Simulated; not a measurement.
# How settings change the result for Pmn2_1 (COD entry) Cu3AsS4, displaced supercell (64 atoms)

Aim: see how far forces, energy and pressure of Pmn2_1 (COD entry) Cu3AsS4, displaced supercell (64 atoms) move when the settings change, and what each change costs. A setting counts as converged where the r.m.s. difference of forces stays under 1 % of the r.m.s. force.

Calculated with an electronic-structure code; Kohn-Sham DFT, PBE, PAW (set soft_2), plane waves.

The database entry behind the starting cell is an old determination (1934), so it need not match the best structure at ambient conditions.

**1. Starting point**

The cell holds 64 atoms: 24 Cu, 8 As and 32 S. Its edges and angles: a = 7.430 Å, b = 12.920 Å, c = 12.360 Å, α = 90.0°, β = 90.0°, γ = 90.0°. It derives from Cu3AsS4 (Pmn2_1, COD entry), repeated 1×2×2. Pmn2_1 (COD entry) Cu3AsS4 (cell 7.43, 6.46, 6.18, 90, 90, 90), 1 x 2 x 2 conventional cells; every coordinate displaced by a Gaussian of 0.05 Å.

What the set-up can't give: The main run has no spin polarisation, so moments on Cu can't form in it, and no Hubbard term.

**2. Plane-wave single point**

This run is the reference for what follows, at a cutoff of 420 eV.

input.yaml reads:

```yaml
crystal:
  lattice:
    - [7.43, 0.0, 0.0]
    - [0.0, 12.92, 0.0]
    - [0.0, 0.0, 12.36]
  atoms:
    - { symbol: Cu, position: [0.00829, 0.07858, 0.24991] }
    - { symbol: Cu, position: [0.4999, 0.41325, 0.99906] }
    - { symbol: Cu, position: [0.76348, 0.17169, 0.4969] }
    - { symbol: Cu, position: [0.74131, 0.32146, 0.24377] }
    - { symbol: Cu, position: [0.25624, 0.32958, 0.24713] }
    - { symbol: Cu, position: [0.25873, 0.17132, 0.4959] }
    - { symbol: As, position: [0.01745, 0.41616, 6.0e-05] }
    - { symbol: As, position: [0.4909, 0.09248, 0.25302] }
    - { symbol: S, position: [0.01511, 0.41601, 0.17963] }
    - { symbol: S, position: [0.49978, 0.08408, 0.42732] }
    - { symbol: S, position: [0.00989, 0.06924, 0.43342] }
    - { symbol: S, position: [0.49948, 0.43042, 0.19508] }
    - { symbol: S, position: [0.73974, 0.15883, 0.18342] }
    - { symbol: S, position: [0.74302, 0.33191, 0.43188] }
    - { symbol: S, position: [0.24211, 0.34326, 0.43445] }
    - { symbol: S, position: [0.25741, 0.16863, 0.18288] }
    - { symbol: Cu, position: [0.9929, 0.0717, 0.75593] }
    - { symbol: Cu, position: [0.50951, 0.41334, 0.49174] }
    - { symbol: Cu, position: [0.75835, 0.16929, 0.99405] }
    - { symbol: Cu, position: [0.7437, 0.32796, 0.7402] }
    - { symbol: Cu, position: [0.26033, 0.33784, 0.74243] }
    - { symbol: Cu, position: [0.24582, 0.16744, 0.98619] }
    - { symbol: As, position: [0.98864, 0.41877, 0.50199] }
    - { symbol: As, position: [0.49288, 0.08391, 0.75036] }
    - { symbol: S, position: [0.00155, 0.41472, 0.66441] }
    - { symbol: S, position: [0.49292, 0.07654, 0.92814] }
    - { symbol: S, position: [0.01062, 0.06385, 0.92919] }
    - { symbol: S, position: [0.49871, 0.42706, 0.68966] }
    - { symbol: S, position: [0.74691, 0.16473, 0.67815] }
    - { symbol: S, position: [0.76491, 0.33609, 0.93073] }
    - { symbol: S, position: [0.24927, 0.33283, 0.93162] }
    - { symbol: S, position: [0.25202, 0.16749, 0.68177] }
    - { symbol: Cu, position: [0.00327, 0.58181, 0.24753] }
    - { symbol: Cu, position: [0.49748, 0.92106, 0.00434] }
    - { symbol: Cu, position: [0.74355, 0.66943, 0.494] }
    - { symbol: Cu, position: [0.75504, 0.8286, 0.23875] }
    - { symbol: Cu, position: [0.246, 0.83293, 0.24919] }
    - { symbol: Cu, position: [0.24318, 0.66742, 0.49054] }
    - { symbol: As, position: [0.00914, 0.91302, 0.00043] }
    - { symbol: As, position: [0.48988, 0.59091, 0.25227] }
    - { symbol: S, position: [0.00325, 0.9176, 0.181] }
    - { symbol: S, position: [0.49221, 0.58394, 0.42522] }
    - { symbol: S, position: [0.99451, 0.56362, 0.44091] }
    - { symbol: S, position: [0.51204, 0.92404, 0.18527] }
    - { symbol: S, position: [0.74174, 0.66424, 0.18596] }
    - { symbol: S, position: [0.74797, 0.83239, 0.42874] }
    - { symbol: S, position: [0.25642, 0.82649, 0.43937] }
    - { symbol: S, position: [0.25146, 0.66371, 0.18357] }
    - { symbol: Cu, position: [0.99681, 0.57748, 0.74991] }
    - { symbol: Cu, position: [0.49399, 0.91673, 0.49745] }
    - { symbol: Cu, position: [0.75512, 0.66748, 0.99447] }
    - { symbol: Cu, position: [0.75651, 0.83819, 0.74441] }
    - { symbol: Cu, position: [0.25737, 0.83527, 0.73922] }
    - { symbol: Cu, position: [0.25174, 0.66266, 0.99749] }
    - { symbol: As, position: [0.00092, 0.91685, 0.499] }
    - { symbol: As, position: [0.49536, 0.5895, 0.74327] }
    - { symbol: S, position: [0.00592, 0.91387, 0.67364] }
    - { symbol: S, position: [0.49165, 0.58895, 0.9292] }
    - { symbol: S, position: [0.00332, 0.57872, 0.93773] }
    - { symbol: S, position: [0.5012, 0.92458, 0.69196] }
    - { symbol: S, position: [0.75534, 0.66866, 0.68359] }
    - { symbol: S, position: [0.75009, 0.84236, 0.93584] }
    - { symbol: S, position: [0.25473, 0.83906, 0.93323] }
    - { symbol: S, position: [0.25937, 0.66495, 0.68649] }
kpoints:
  mp_grid: { grid: [2, 1, 1] }
hamiltonian:
  xc: pbe
scf:
  occupations: { method: gaussian, width: 0.05 }
output:
  forces: true
  stress: true
  populations: true
  dos:
    method: { smearing: { sigma: 0.1 } }
    de: 0.1
    projected: { site_lists: { As: [As], Cu: [Cu], S: [S] } }
  eigenvalues: true
  write_density: true
  write_potential: true
  volumetric_format: npy
```

Command:

```
> dft run input.yaml --threads 4 --pin off --max-ram 15872MiB --backend cpu --events-out ev --progress --plain --runs-dir out
```

Numbers of over 12 decimals in the logs are rounded to 6 here.

Log:

```text
Engine: dft, x86_64-unknown-linux-gnu
Pseudopotentials: kind: paw
Pseudopotential: Cu, paw, valence charge 19, recommended cutoff 420 eV (normal), Cu.paw
Pseudopotential: As, paw, valence charge 15, recommended cutoff 420 eV (normal), As.paw
Pseudopotential: S, paw, valence charge 6, recommended cutoff 420 eV (normal), S.paw
[... 5 lines on functional and potentials left out ...]
Crystal: 64 atoms, lattice volume = 1186.506 Å³
Basis set: ecut = 420 eV, 23195 PW (Γ), exchange–correlation on 100×180×180 points (8 copies of the dense FFT grid, shifted against one another)
Bands: 461, of which v1, the nominal top of the filled ones, is band 384 counted from 1 (383 counted from 0)
Symmetry: 1 space group operations
Space group: P1 (ITA 1), of the structure as read, at distance tolerance 1.1e-4 Å
k-points: 2
[... 7 lines on functional and potentials left out ...]
Initial density: superposition of atomic densities (neutral atoms: chi_scale 0, normalization atom), corrected by the library's trained network
Initial wavefunctions: pseudopotential atomic-orbital guess
Functional: x = pbe(κ = 0.804, μ = 0.219515), c = pbe(β = 0.066725)
SCF iter   1: F=—  HF=-226728.392816 eV  |F-HF|=—  |Δ(HF+E_count)|=         —  Δρ=2.83e-3  dr2=1.20e-1  ethr=1.77e-3  ⟨swp⟩=6.0  Hψ=3530  notcnv=0  defer=14
preconditioner: auto → Resta (q_TF=auto, 2.538 Å⁻¹)  ε∞=8.8  [insulator: Δε(μ)=0.175 eV  Ē_g=8.614 eV  σ=0.050 eV  W_gap=0.99  n_scr=312 (ndim 8)  ℏωp=24.0 eV  f_vac=0.053  D(μ)=1.07/eV (n_scr^D=0)  ε∞_Penn≈8.8]
SCF iter   2: F=—  HF=-226728.382109 eV  |F-HF|=—  |Δ(HF+E_count)|=   1.07e-2  Δρ=2.42e-3  dr2=4.49e-2  ethr=1.56e-5  ⟨swp⟩=2.0  Hψ=1574  notcnv=0  defer=100
preconditioner: auto → LDOS  [insulator: Δε(μ)=0.135 eV  Ē_g=8.597 eV  σ=0.050 eV  W_gap=0.94  n_scr=312 (ndim 8)  ℏωp=24.0 eV  f_vac=0.053  D(μ)=3.65/eV (n_scr^D=8)  ε∞_Penn≈8.8  β→1.0]
SCF iter   3: F=—  HF=-226728.377276 eV  |F-HF|=—  |Δ(HF+E_count)|=   4.83e-3  Δρ=1.42e-3  dr2=1.58e-2  ethr=5.85e-6  ⟨swp⟩=2.0  Hψ=1566  notcnv=0  defer=100
SCF iter   4: F=—  HF=-226728.375495 eV  |F-HF|=—  |Δ(HF+E_count)|=   1.78e-3  Δρ=3.38e-4  dr2=1.53e-3  ethr=2.06e-6  ⟨swp⟩=2.0  Hψ=1442  notcnv=0  defer=100
SCF iter   5: F=—  HF=-226728.375513 eV  |F-HF|=—  |Δ(HF+E_count)|=   1.81e-5  Δρ=1.90e-4  dr2=3.19e-4  ethr=1.99e-7  ⟨swp⟩=2.0  Hψ=1498  notcnv=0  defer=100
SCF iter   6: F=—  HF=-226728.375533 eV  |F-HF|=—  |Δ(HF+E_count)|=   1.97e-5  Δρ=1.47e-4  dr2=2.24e-4  ethr=4.15e-8  ⟨swp⟩=2.5  Hψ=1520  notcnv=0  defer=100
SCF iter   7: F=—  HF=-226728.375558 eV  |F-HF|=—  |Δ(HF+E_count)|=   2.53e-5  Δρ=6.57e-5  dr2=3.79e-5  ethr=2.92e-8  ⟨swp⟩=2.0  Hψ=1020  notcnv=0  defer=100
SCF iter   8: F=—  HF=-226728.375108 eV  |F-HF|=—  |Δ(HF+E_count)|=   4.50e-4  Δρ=1.06e-5  dr2=1.09e-6  ethr=4.94e-9  ⟨swp⟩=2.0  Hψ=1085  notcnv=0  defer=100
SCF iter   9: F=—  HF=-226728.375108 eV  |F-HF|=—  |Δ(HF+E_count)|=   2.05e-8  Δρ=3.74e-6  dr2=1.21e-7  ethr=1.43e-10  ⟨swp⟩=2.0  Hψ=1200  notcnv=0  defer=100
SCF iter  10: F=-226728.375108 eV  HF=-226728.375108 eV  |F-HF|=3.33e-8  |Δ(HF+E_count)|=   6.00e-8  Δρ=2.34e-6  dr2=4.86e-8  ethr=1.30e-11  ⟨swp⟩=13.5  Hψ=6654  notcnv=0
SCF 1 converged in 10 iterations: F = -226728.375108 eV  dr2 = 4.86e-8
  greatest PAW one-centre occupation: 1.000 electrons in one spin orbital (limit 2), on the Cu atom at site 18 (counted from 0), in its partial waves of l = 0
SCF converged after 10 iterations
Free energy (F): -226728.375108 eV
Harris-Foulkes:  -226728.375108 eV  (|F-HF|=3.33e-8)
Internal energy: -226728.370996 eV  (E = F + TS)
E sigma→0 (E₀):  -226728.373052 eV
Entropy (-TS):   -0.004111 eV (-0.064 meV/atom)
Fermi energy:    8.747007 eV
--- Per-component energies (eV) ---
  E_band       = -14029.822245
  E_kinetic    = 11453.292278
  E_local      = -152760.850204  (includes V_loc(G=0)·N_el)
  E_nonlocal   = 5088.940927
  E_hartree    = 68893.915149
  E_xc         = -5864.002059
  E_vxc        = -6171.637493  (∫ρ·V_xc dr)
  E_paw        = -73955.990263  (= ΣΔE_a)
  E_vpaw       = -9427.372063  (= ΣTr[D̂ρ^β])
  E_aug_tail   = 0.006814  (compensation charges beyond the density's cutoff)
  E_ewald      = -79583.683639
  E_smearing   = -0.004111  (= −TS)
  E_closure    = 0.000000  (closes the sum)
  Σ components = -226728.375108   (vs F -226728.375108, Δ=0.00e0)
--- Forces (eV/Å), atoms counted from 1 ---
  atom   1  Cu    -0.06952297     0.16103357    -0.02646397
  atom   2  Cu     0.22459584     0.30209468     0.13897389
  atom   3  Cu    -0.12810494    -0.46448277    -0.15420078
  atom   4  Cu     0.22265883     0.49435267     0.01964532
  atom   5  Cu    -0.04472670     0.31317549     0.20290096
  atom   6  Cu    -0.07933315     0.16255973     0.04637444
  atom   7  As    -0.96817784     0.09821587     0.02983718
  atom   8  As     0.54945289    -1.52576796    -0.82347559
  atom   9  S     -0.61487637    -0.34987567     0.28238393
  atom  10  S      0.20966677     0.25002264     1.12624489
  atom  11  S     -0.11573312     1.86287669    -0.20705001
  atom  12  S      0.27012414    -1.02245534    -0.87744232
  atom  13  S      0.93001030     0.64113182    -0.37977540
  atom  14  S      0.51540324    -0.36375518    -0.37750603
[...]
atom  63  S      0.09743867    -1.07145409    -0.24028802
  atom  64  S     -1.52352247     0.75903497    -0.75743396
  max |Σ_I F_I| component: 1.21e-5 eV/Å
--- Stress (GPa, compression-positive) ---
        1.960542      -0.380319       0.095103
       -0.380319       2.658148      -0.557713
        0.095103      -0.557713       2.224071
  P = ⅓ Tr σ = 2.2809 GPa (22.809 kbar)
--- Band table (eV) ---
  k-point 0: bands = ["-103.5582", "-103.4226", "-103.4223", "-103.3914", [... 445 levels ...], "14.4676", "14.5229", "14.5538", "14.6588", "14.6863", "14.7802", "14.8024", "14.8368", "14.9072", "14.9504", "14.9922", "15.0129"]
  k-point 1: bands = ["-103.5582", "-103.4226", "-103.4223", "-103.3914", [... 445 levels ...], "14.4558", "14.5534", "14.5787", "14.5977", "14.6275", "14.6558", "14.6981", "14.7439", "14.8356", "14.9423", "14.9721", "14.9922"]
--- Löwdin populations: 64 sites ---
  site symbol       q [e]
     0     Cu     18.3739
     1     Cu     18.3913
     2     Cu     18.3736
[...]
63      S      6.4354
  spilling = 0.007626 (of n_electrons = 768.000000)
```

The job ended after 24 s (4 threads of Intel Xeon 6975P-C (Granite Rapids), shared host; peak memory 4.9 GiB).

The column dr2 measures how far the density is from self-consistency, as an energy; F and HF (Harris–Foulkes) agree once it is small.

Numbers from this run:

```
free energy                             : -226728.3751 eV
free energy per atom                    : -3542.6309 eV/atom
SCF cycles                              : 10
pressure                                : 2.281 GPa
r.m.s. force component                  : 0.7521 eV/Å
longest force                           : 4.311 eV/Å
Fermi energy                            : 8.747 eV
levels partly filled by over 2 per cent : 2
spilling of the projection              : 0.007626
```

The r.m.s. force component of 0.75 eV/Å and the pressure of 2.3 GPa set the scale for the differences below.

**3. Cutoff 500 eV**

The basis is enlarged, to see how much basis error the reference still holds. It goes from 420 to 500 eV.

input.yaml, the sections that differ from step 2:

```yaml
output:
  forces: true
  stress: true
  populations: intrinsic
  dos:
    method: { smearing: { sigma: 0.15 } }
    de: 0.1
    projected: { site_lists: { As: [As], Cu: [Cu], S: [S] } }
  eigenvalues: true
basis:
  ecutwfc: "500 eV"
# crystal, kpoints, hamiltonian, scf: as in step 2
```

Log:

```text
[...]
Crystal: 64 atoms, lattice volume = 1186.506 Å³
Basis set: ecut = 500 eV, 30157 PW (Γ), exchange–correlation on 120×192×192 points (8 copies of the dense FFT grid, shifted against one another)
Bands: 461, of which v1, the nominal top of the filled ones, is band 384 counted from 1 (383 counted from 0)
Symmetry: 1 space group operations
[...]
k-points: 2
[...]
SCF iter   1: F=—  HF=-226728.478294 eV  |F-HF|=—  |Δ(HF+E_count)|=         —  Δρ=2.90e-3  dr2=1.23e-1  ethr=1.77e-3  ⟨swp⟩=6.0  Hψ=3540  notcnv=0  defer=15
[...]
SCF iter   9: F=—  HF=-226728.461601 eV  |F-HF|=—  |Δ(HF+E_count)|=   1.81e-7  Δρ=4.26e-6  dr2=1.56e-7  ethr=1.30e-11  ⟨swp⟩=10.5  Hψ=4460  notcnv=0
SCF iter  10: F=-226728.461601 eV  HF=-226728.461601 eV  |F-HF|=4.19e-8  |Δ(HF+E_count)|=   3.52e-8  Δρ=2.43e-6  dr2=5.04e-8  ethr=1.30e-11  ⟨swp⟩=3.0  Hψ=2467  notcnv=0
SCF 1 converged in 10 iterations: F = -226728.461601 eV  dr2 = 5.04e-8
[...]
SCF converged after 10 iterations
Free energy (F): -226728.461601 eV
[...]
Internal energy: -226728.457538 eV  (E = F + TS)
E sigma→0 (E₀):  -226728.459570 eV
Entropy (-TS):   -0.004063 eV (-0.063 meV/atom)
Fermi energy:    8.746066 eV
[...]
Σ components = -226728.461601   (vs F -226728.461601, Δ=0.00e0)
--- Forces (eV/Å), atoms counted from 1 ---
  atom   1  Cu    -0.06978520     0.16146342    -0.02664233
  atom   2  Cu     0.22482155     0.30236694     0.13907142
  atom   3  Cu    -0.12819846    -0.46499115    -0.15454985
  atom   4  Cu     0.22281987     0.49492983     0.01964605
[...]
atom  64  S     -1.52285594     0.75852941    -0.75739770
  max |Σ_I F_I| component: 1.62e-5 eV/Å
--- Stress (GPa, compression-positive) ---
        1.958403      -0.380310       0.095057
       -0.380310       2.658322      -0.557531
        0.095057      -0.557531       2.222771
  P = ⅓ Tr σ = 2.2798 GPa (22.798 kbar)
--- Band table (eV) ---
[...]
--- intrinsic populations: 64 sites ---
  site symbol       q [e]
     0     Cu     18.4504
     1     Cu     18.4594
     2     Cu     18.4486
[...]
63      S      6.5466
  spilling = -0.000000 (of n_electrons = 768.000000)
```

Wall time 29 s (4 threads); peak memory 6.1 GiB; 1.9 min of CPU time.

Forces differ from the reference by 0.41 meV/Å r.m.s., 0.055 % of their size, well within a tolerance of 1 %; the energy by -1.4 meV/atom.

**4. Own harder PAW set (700 eV)**

Another set of potentials is tried, to see how much of the result hangs on them. Both sets freeze the same number of core electrons. Besides, the cutoff goes from 420 to 700 eV.

This step: Kohn-Sham DFT, PBE, PAW (dft set), plane waves.

input.yaml, the sections that differ from step 3:

```yaml
hamiltonian:
  xc: pbe
  pseudopotentials: { kind: paw, source: dft }
output:
  forces: true
  stress: true
  populations: intrinsic
  dos:
    method: { smearing: { sigma: 0.08 } }
    de: 0.1
    projected: { site_lists: { As: [As], Cu: [Cu], S: [S] } }
  eigenvalues: true
# crystal, kpoints, scf: as in step 3
# basis: removed
```

Log:

```text
[...]
Crystal: 64 atoms, lattice volume = 1186.506 Å³
Basis set: ecut = 700 eV, 49859 PW (Γ), exchange–correlation on 144×250×240 points (8 copies of the dense FFT grid, shifted against one another)
Bands: 461, of which v1, the nominal top of the filled ones, is band 384 counted from 1 (383 counted from 0)
Symmetry: 1 space group operations
[...]
k-points: 2
[...]
SCF iter   1: F=—  HF=-226733.748108 eV  |F-HF|=—  |Δ(HF+E_count)|=         —  Δρ=3.99e-2  dr2=3.21e1  ethr=3.10e-3  ⟨swp⟩=6.5  Hψ=3822  notcnv=0  defer=103
[...]
SCF iter  10: F=—  HF=-226726.537552 eV  |F-HF|=—  |Δ(HF+E_count)|=   2.01e-7  Δρ=5.76e-6  dr2=3.11e-7  ethr=5.90e-10  ⟨swp⟩=2.0  Hψ=1546  notcnv=0  defer=138
SCF iter  11: F=-226726.537552 eV  HF=-226726.537552 eV  |F-HF|=8.50e-9  |Δ(HF+E_count)|=   4.38e-8  Δρ=1.82e-6  dr2=3.29e-8  ethr=1.30e-11  ⟨swp⟩=14.0  Hψ=6120  notcnv=0
SCF 1 converged in 11 iterations: F = -226726.537552 eV  dr2 = 3.29e-8
[...]
SCF converged after 11 iterations
Free energy (F): -226726.537552 eV
[...]
Internal energy: -226726.533523 eV  (E = F + TS)
E sigma→0 (E₀):  -226726.535538 eV
Entropy (-TS):   -0.004029 eV (-0.063 meV/atom)
Fermi energy:    8.845982 eV
[...]
Σ components = -226726.537552   (vs F -226726.537552, Δ=0.00e0)
--- Forces (eV/Å), atoms counted from 1 ---
  atom   1  Cu    -0.06940089     0.16044411    -0.02603730
  atom   2  Cu     0.22439829     0.30146484     0.13882410
  atom   3  Cu    -0.12846019    -0.46280769    -0.15397471
  atom   4  Cu     0.22305319     0.49242437     0.01852127
[...]
atom  64  S     -1.51967507     0.75713935    -0.75575247
  max |Σ_I F_I| component: 3.94e-5 eV/Å
--- Stress (GPa, compression-positive) ---
        1.976204      -0.379294       0.095116
       -0.379294       2.671821      -0.556338
        0.095117      -0.556338       2.239545
  P = ⅓ Tr σ = 2.2959 GPa (22.959 kbar)
--- Band table (eV) ---
[...]
--- intrinsic populations: 64 sites ---
  site symbol       q [e]
     0     Cu     18.4414
     1     Cu     18.4514
     2     Cu     18.4395
[...]
63      S      6.5527
  spilling = 0.000000 (of n_electrons = 768.000000)
```

It took 56 s on 4 threads; peak memory 11 GiB.

Keys that differ from the reference: hamiltonian.pseudopotentials.kind = "paw" and hamiltonian.pseudopotentials.source = "dft".

Forces differ from the reference by 1.7 meV/Å r.m.s., 0.23 % of their size. It took 56 s and 11 cycles; the reference's time can't be set against it, since the two runs asked for unlike analyses.

(Part 1 of 3 ends here.)

[Logs are printed without paths, hosts, clocks, repeated set-up lines and the standing remarks that a program may print on its own settings, such as how far it seeks lower states.]

[Hosts, paths, dates, database ids (printed as entryN), source tags and the programs' standing remarks are cut or masked in the printed files.]
